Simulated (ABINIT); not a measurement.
**BN (R3m): G0W0 in ABINIT against the plane-wave cutoff**

Wanted: the cheapest plane-wave cutoff that holds the gap of BN (R3m).

Main program and level: ABINIT 10.8.3; LDA and many-body steps on it, plane waves.

This is a report of a sequence of runs, with most program output left out.

### 1. The starting structure

Symmetry: R3m, No. 160, trigonal system. Conventional cell: a = 2.502 Å, b = 2.502 Å, c = 10.119 Å, α = 90.00°, β = 90.00°, γ = 120.00°. B has 3 N at 1.44 Å nearest. Nearest to N lie 3 B at 1.44 Å. Farther neighbours and most contacts between anions are not listed.

As a file:

```cif
data_structure
_symmetry_space_group_name_H-M 'R3m:H'
_symmetry_Int_Tables_number 160
_cell_length_a 2.5022
_cell_length_b 2.5022
_cell_length_c 10.1188
_cell_angle_alpha 90.000
_cell_angle_beta 90.000
_cell_angle_gamma 120.000
_cell_volume 54.87
loop_
_atom_site_label
_atom_site_type_symbol
_atom_site_symmetry_multiplicity
_atom_site_Wyckoff_symbol
_atom_site_fract_x
_atom_site_fract_y
_atom_site_fract_z
_atom_site_occupancy
B1 B 3 a 0.00000 0.00000 0.00033 1
N1 N 3 a 0.66667 0.33333 0.00057 1
```

The cell and positions are those that the Materials Project relaxed with its own functionals (PBE, PBE+U or r2SCAN), kept fixed. This is not the form that BN usually takes at ambient conditions.

### 2. Empty states on the mesh, 6×6×6 mesh, 41 bands

This step: ABINIT 10.8.3; DFT, LDA, plane waves, norm-conserving pseudopotentials.

The sums over transitions need many empty states on a uniform mesh; this step solves for them.

The input, run.abi:

```
acell 3*1.0 Angstrom
rprim 
  1.251121783212 0.722335498301 3.372934403305
  -1.251121783212 0.722335498301 3.372934403305
  -0.000000000000 -1.444670996678 3.372934403289
ntypat 2
znucl 5 7
natom 2
typat 1 2
xred 
  0.999671200000 0.999671200000 0.999671200000
  0.332761800000 0.332761800000 0.332761800000
pp_dirpath "pseudos"
pseudos "B.upf, N.upf"
ecut 36
ngkpt 6 6 6
nshiftk 1
shiftk 0 0 0
kptopt 1
chksymbreak 0
irdden 1
istwfk *1
nband 41
prtvol 0
optdriver 6
gwr_task "HDIAGO"
paral_kgb 0
occopt 1
indata_prefix "in"
outdata_prefix "out"
tmpdata_prefix "tmp"
```

Command:

```console
OMP_NUM_THREADS=1 mpirun -n 4 abinit run.abi > log
```

Wall time 18 s (4 MPI ranks of Arm Neoverse V2, shared host); peak memory 0.62 GiB; 72 s of CPU time.

This step gave:

| Item | Value |
| --- | --- |
| gap | 4.132 eV |
| k of the valence top | -0.3333, 0.3333, 0 |
| k of the conduction bottom | 0.5, 0.5, 0 |
| least direct gap | 4.588 eV |
| k points computed | 32 |
| lowest point of the top converged band, above the valence top | 68.0565 eV |

On this mesh the gap is 4.132 eV.

The density comes from a self-consistent run that is not shown.

### 3. Empty states on the mesh, 6×6×6 mesh, 16 bands

Changes to run.abi since step 2:

```diff
@@ -14,3 +14,3 @@
 pseudos "B.upf, N.upf"
-ecut 36
+ecut 22
 ngkpt 6 6 6
@@ -20,10 +20,10 @@
 chksymbreak 0
+iscf -2
 irdden 1
 istwfk *1
-nband 41
+nband 16
+nbdbuf 4
+tolwfr 1e-09
+nstep 60
 prtvol 0
-optdriver 6
-gwr_task "HDIAGO"
-paral_kgb 0
-occopt 1
 indata_prefix "in"
```

The job ended after 2.5 s (4 MPI ranks; peak memory 0.07 GiB).

This step gave:

| Quantity | Value |
| --- | --- |
| gap | 4.124 eV |
| k of the valence top | -0.1667, 0.5, 0.1667 |
| k of the conduction bottom | 0.5, 0.5, 0 |
| least direct gap | 4.597 eV |
| k points computed | 32 |
| lowest point of the top converged band, above the valence top | 23.54 eV |

On this mesh the gap is 4.124 eV.

### 4. Empty states on the mesh, 6×6×6 mesh, 16 bands

Changes to run.abi since step 3:

```diff
@@ -14,3 +14,3 @@
 pseudos "B.upf, N.upf"
-ecut 22
+ecut 29
 ngkpt 6 6 6
```

The job ended after 3.1 s (4 MPI ranks; peak memory 0.24 GiB).

Numbers from this step:

```
gap                                                           : 4.134 eV
k of the valence top                                          : -0.3333, 0.3333, 0
k of the conduction bottom                                    : 0.5, 0.5, 0
least direct gap                                              : 4.592 eV
k points computed                                             : 32
lowest point of the top converged band, above the valence top : 23.53 eV
```

On this mesh the gap is 4.134 eV.

### 5. Empty states on the mesh, 6×6×6 mesh, 16 bands

Changes to run.abi since step 4:

```diff
@@ -14,3 +14,3 @@
 pseudos "B.upf, N.upf"
-ecut 29
+ecut 45
 ngkpt 6 6 6
```

Elapsed: 5.6 s, on 4 MPI ranks; peak memory 0.26 GiB; 22 s of CPU time.

Numbers from this step:

| Item | Value |
| --- | --- |
| gap | 4.132 eV |
| k of the valence top | -0.3333, 0.3333, 0 |
| k of the conduction bottom | 0.5, 0.5, 0 |
| least direct gap | 4.587 eV |
| k points computed | 32 |
| lowest point of the top converged band, above the valence top | 23.53 eV |

On this mesh the gap is 4.132 eV.

### 6. Screening, 6×6×6 mesh, 12 bands, screening to 106.1 eV

The RPA dielectric matrix is built and inverted for each q.

This step: RPA screening on LDA, plane waves, norm-conserving pseudopotentials.

Changes to run.abi since step 5:

```diff
@@ -14,3 +14,3 @@
 pseudos "B.upf, N.upf"
-ecut 45
+ecut 22
 ngkpt 6 6 6
@@ -20,10 +20,11 @@
 chksymbreak 0
-iscf -2
-irdden 1
 istwfk *1
-nband 16
-nbdbuf 4
-tolwfr 1e-09
-nstep 60
-prtvol 0
+occopt 1
+irdwfk 1
+optdriver 3
+nband 12
+ecuteps 3.9
+inclvkb 2
+awtr 1
+symchi 1
 indata_prefix "in"
```

The job ended after 7.6 s (4 MPI ranks; peak memory 0.43 GiB; 30 s of CPU time).

This step gave:

| Quantity | Value |
| --- | --- |
| ε∞ with local fields, on this mesh, along the program's q direction | 3.889 |
| the same without local fields | 4.184 |
| plasma frequency | 24.56 eV |
| plane waves in the screening matrix | 41 |

Local fields lower ε∞ by 7 %.

### 7. 22 Ha

This step: G0W0 on LDA, plane waves, norm-conserving pseudopotentials.

Changes to run.abi since step 6:

```diff
@@ -23,8 +23,21 @@
 irdwfk 1
-optdriver 3
+optdriver 4
 nband 12
+gwcalctyp 0
+ecutsigx 22
+symsigma 1
+nkptgw 4
+kptgw 
+  -0.1666666667 0.5000000000 0.1666666667
+  0.5000000000 0.5000000000 0.0000000000
+  -0.3333333333 0.3333333333 0.0000000000
+  0.0000000000 0.0000000000 0.0000000000
+bdgw 
+  3 6
+  3 6
+  3 6
+  3 7
 ecuteps 3.9
-inclvkb 2
-awtr 1
-symchi 1
+irdscr 1
+ppmodel 1
 indata_prefix "in"
```

Wall time 2.9 s (4 MPI ranks); peak memory 0.12 GiB.

This step gave:

| Quantity | Value |
| --- | --- |
| G0W0 gap on the mesh | 5.856 eV |
| starting gap on the mesh | 4.124 eV |
| k of the valence top | -0.1667, 0.5, 0.1667 |
| k of the conduction bottom | 0.5, 0.5, 0 |
| Z at the valence top | 0.808 |
| Z at the conduction bottom | 0.84 |
| least direct G0W0 gap on the computed points | 6.438 eV |

### 8. Screening, 6×6×6 mesh, 12 bands, screening to 106.1 eV

This step: RPA screening on LDA, plane waves, norm-conserving pseudopotentials.

The input, run.abi:

```
acell 3*1.0 Angstrom
rprim 
  1.251121783212 0.722335498301 3.372934403305
  -1.251121783212 0.722335498301 3.372934403305
  -0.000000000000 -1.444670996678 3.372934403289
ntypat 2
znucl 5 7
natom 2
typat 1 2
xred 
  0.999671200000 0.999671200000 0.999671200000
  0.332761800000 0.332761800000 0.332761800000
pp_dirpath "pseudos"
pseudos "B.upf, N.upf"
ecut 29
ngkpt 6 6 6
nshiftk 1
shiftk 0 0 0
kptopt 1
chksymbreak 0
istwfk *1
occopt 1
irdwfk 1
optdriver 3
nband 12
ecuteps 3.9
inclvkb 2
awtr 1
symchi 1
indata_prefix "in"
outdata_prefix "out"
tmpdata_prefix "tmp"
```

The job ended after 7.6 s (4 MPI ranks; peak memory 0.44 GiB).

This step gave:

```yaml
eps_infinity_with_local_fields_on_this_mesh_along_the_program_s_q_direction: 3.872
the_same_without_local_fields: 4.163
plasma_frequency: 24.56 eV
plane_waves_in_the_screening_matrix: 41
```

### 9. 29 Ha

The self-energy is evaluated for the states that the input lists, and the levels follow from it, in one-shot runs by the linearised quasiparticle equation.

This step: G0W0 on LDA, plane waves, norm-conserving pseudopotentials.

Changes to run.abi since step 8:

```diff
@@ -23,8 +23,19 @@
 irdwfk 1
-optdriver 3
+optdriver 4
 nband 12
+gwcalctyp 0
+ecutsigx 29
+symsigma 1
+nkptgw 3
+kptgw 
+  -0.3333333333 0.3333333333 0.0000000000
+  0.5000000000 0.5000000000 0.0000000000
+  0.0000000000 0.0000000000 0.0000000000
+bdgw 
+  3 6
+  3 6
+  3 7
 ecuteps 3.9
-inclvkb 2
-awtr 1
-symchi 1
+irdscr 1
+ppmodel 1
 indata_prefix "in"
```

The job ended after 2.8 s (4 MPI ranks; peak memory 0.14 GiB).

Numbers from this step:

```yaml
g0w0_gap_on_the_points_computed: 5.867 eV
starting_gap_on_the_mesh: 4.134 eV
k_of_the_valence_top: -0.3333, 0.3333, 0
k_of_the_conduction_bottom: 0.5, 0.5, 0
z_at_the_valence_top: 0.807
z_at_the_conduction_bottom: 0.84
least_direct_g0w0_gap_on_the_computed_points: 6.436 eV
```

The gap on the mesh goes from 4.13 eV to 5.87 eV, a correction of +1.73 eV.

### 10. Screening, 6×6×6 mesh, 12 bands, screening to 106.1 eV

This step: RPA screening on LDA, plane waves, norm-conserving pseudopotentials.

Changes to run.abi since step 9:

```diff
@@ -14,3 +14,3 @@
 pseudos "B.upf, N.upf"
-ecut 29
+ecut 36
 ngkpt 6 6 6
@@ -23,19 +23,8 @@
 irdwfk 1
-optdriver 4
+optdriver 3
 nband 12
-gwcalctyp 0
-ecutsigx 29
-symsigma 1
-nkptgw 3
-kptgw 
-  -0.3333333333 0.3333333333 0.0000000000
-  0.5000000000 0.5000000000 0.0000000000
-  0.0000000000 0.0000000000 0.0000000000
-bdgw 
-  3 6
-  3 6
-  3 7
 ecuteps 3.9
-irdscr 1
-ppmodel 1
+inclvkb 2
+awtr 1
+symchi 1
 indata_prefix "in"
```

It took 6.4 s on 4 MPI ranks; peak memory 0.49 GiB.

This step gave:

```yaml
eps_infinity_with_local_fields_on_this_mesh_along_the_program_s_q_direction: 3.872
the_same_without_local_fields: 4.162
plasma_frequency: 24.56 eV
plane_waves_in_the_screening_matrix: 41
```

### 11. 36 Ha

This step: G0W0 on LDA, plane waves, norm-conserving pseudopotentials.

Changes to run.abi since step 10:

```diff
@@ -23,8 +23,19 @@
 irdwfk 1
-optdriver 3
+optdriver 4
 nband 12
+gwcalctyp 0
+ecutsigx 36
+symsigma 1
+nkptgw 3
+kptgw 
+  -0.3333333333 0.3333333333 0.0000000000
+  0.5000000000 0.5000000000 0.0000000000
+  0.0000000000 0.0000000000 0.0000000000
+bdgw 
+  3 6
+  3 6
+  3 7
 ecuteps 3.9
-inclvkb 2
-awtr 1
-symchi 1
+irdscr 1
+ppmodel 1
 indata_prefix "in"
```

The job ended after 3.2 s (4 MPI ranks; peak memory 0.42 GiB).

Numbers from this step:

| Item | Value |
| --- | --- |
| G0W0 gap on the points computed | 5.865 eV |
| starting gap on the mesh | 4.132 eV |
| k of the valence top | -0.3333, 0.3333, 0 |
| k of the conduction bottom | 0.5, 0.5, 0 |
| least direct G0W0 gap on the computed points | 6.433 eV |

Against the run before, the gap moves by −0.002 eV.

### 12. Screening, 6×6×6 mesh, 12 bands, screening to 106.1 eV

This step: RPA screening on LDA, plane waves, norm-conserving pseudopotentials.

Changes to run.abi since step 11:

```diff
@@ -14,3 +14,3 @@
 pseudos "B.upf, N.upf"
-ecut 36
+ecut 45
 ngkpt 6 6 6
@@ -23,19 +23,8 @@
 irdwfk 1
-optdriver 4
+optdriver 3
 nband 12
-gwcalctyp 0
-ecutsigx 36
-symsigma 1
-nkptgw 3
-kptgw 
-  -0.3333333333 0.3333333333 0.0000000000
-  0.5000000000 0.5000000000 0.0000000000
-  0.0000000000 0.0000000000 0.0000000000
-bdgw 
-  3 6
-  3 6
-  3 7
 ecuteps 3.9
-irdscr 1
-ppmodel 1
+inclvkb 2
+awtr 1
+symchi 1
 indata_prefix "in"
```

Run time: 9.4 s. Hardware: 4 MPI ranks; peak memory 0.56 GiB; 37 s of CPU time.

Numbers from this step:

```yaml
eps_infinity_with_local_fields_on_this_mesh_along_the_program_s_q_direction: 3.872
the_same_without_local_fields: 4.162
plasma_frequency: 24.56 eV
plane_waves_in_the_screening_matrix: 41
```

### 13. 45 Ha

This step: G0W0 on LDA, plane waves, norm-conserving pseudopotentials.

Changes to run.abi since step 12:

```diff
@@ -23,8 +23,19 @@
 irdwfk 1
-optdriver 3
+optdriver 4
 nband 12
+gwcalctyp 0
+ecutsigx 45
+symsigma 1
+nkptgw 3
+kptgw 
+  -0.3333333333 0.3333333333 0.0000000000
+  0.5000000000 0.5000000000 0.0000000000
+  0.0000000000 0.0000000000 0.0000000000
+bdgw 
+  3 6
+  3 6
+  3 7
 ecuteps 3.9
-inclvkb 2
-awtr 1
-symchi 1
+irdscr 1
+ppmodel 1
 indata_prefix "in"
```

It took 4 s on 4 MPI ranks; peak memory 0.87 GiB.

This step gave:

```
G0W0 gap on the points computed              : 5.866 eV
starting gap on the mesh                     : 4.132 eV
k of the valence top                         : -0.3333, 0.3333, 0
k of the conduction bottom                   : 0.5, 0.5, 0
least direct G0W0 gap on the computed points : 6.433 eV
```

Against the run before, the gap moves by +0.001 eV.

### 14. Side by side

Times are wall times on 4 MPI ranks of Arm Neoverse V2, shared host, good to a factor of about two. A run's time includes the screening step that it read.

```tsv
run	mesh	bands	screening cutoff (eV)	DFT gap (eV)	gap on the mesh (eV)	direct (eV)	ε∞ used	time
22 Ha	6×6×6	12	106.1	4.124	5.856	6.438	3.89	10 s
29 Ha	6×6×6	12	106.1	4.134	5.867	6.436	3.87	10 s
36 Ha	6×6×6	12	106.1	4.132	5.865	6.433	3.87	9.6 s
45 Ha	6×6×6	12	106.1	4.132	5.866	6.433	3.87	13 s
```

### 15. What came out

```json
{
 "22 Ha": "5.856 eV",
 "29 Ha": "5.867 eV",
 "36 Ha": "5.865 eV",
 "45 Ha": "5.866 eV",
 "known limits": "not at the basis limit"
}
```

**Reading.** The setting moved: plane-wave cutoff. From 22 Ha to 45 Ha the gap moves by +0.01 eV. It holds to 0.03 eV from 22 Ha on. Bands and screening cutoff are coupled, so a series along one setting does not show full convergence. Bands and cutoff are finite, so the gap is not at the basis limit. The miss can reach some tenths of an eV and take either sign; the mesh is an error of its own.

[Paths, hosts, dates, memory and timing lines, banners, echoed tables and standing remarks are left out of the program output.]

[Logs are printed without paths, hosts, clocks, repeated set-up lines and the standing remarks that a program may print on its own settings, such as how far it seeks lower states.]

[Runs of the session that timed out or met a known fault of the program may be left out.]

[Hosts, paths, dates, database ids (printed as entryN), source tags and the programs' standing remarks are cut or masked in the printed files.]

[G0W0 gaps are taken among the corrected bands and points alone; a level outside them can change the order at an edge.]

[Where the unnamed code stands beside ABINIT at settings called matched, ABINIT's density can come from a denser mesh and the files from another edition; pairs whose starting gaps differed by over 0.03 eV were left out, so agreement reads better than it is.]
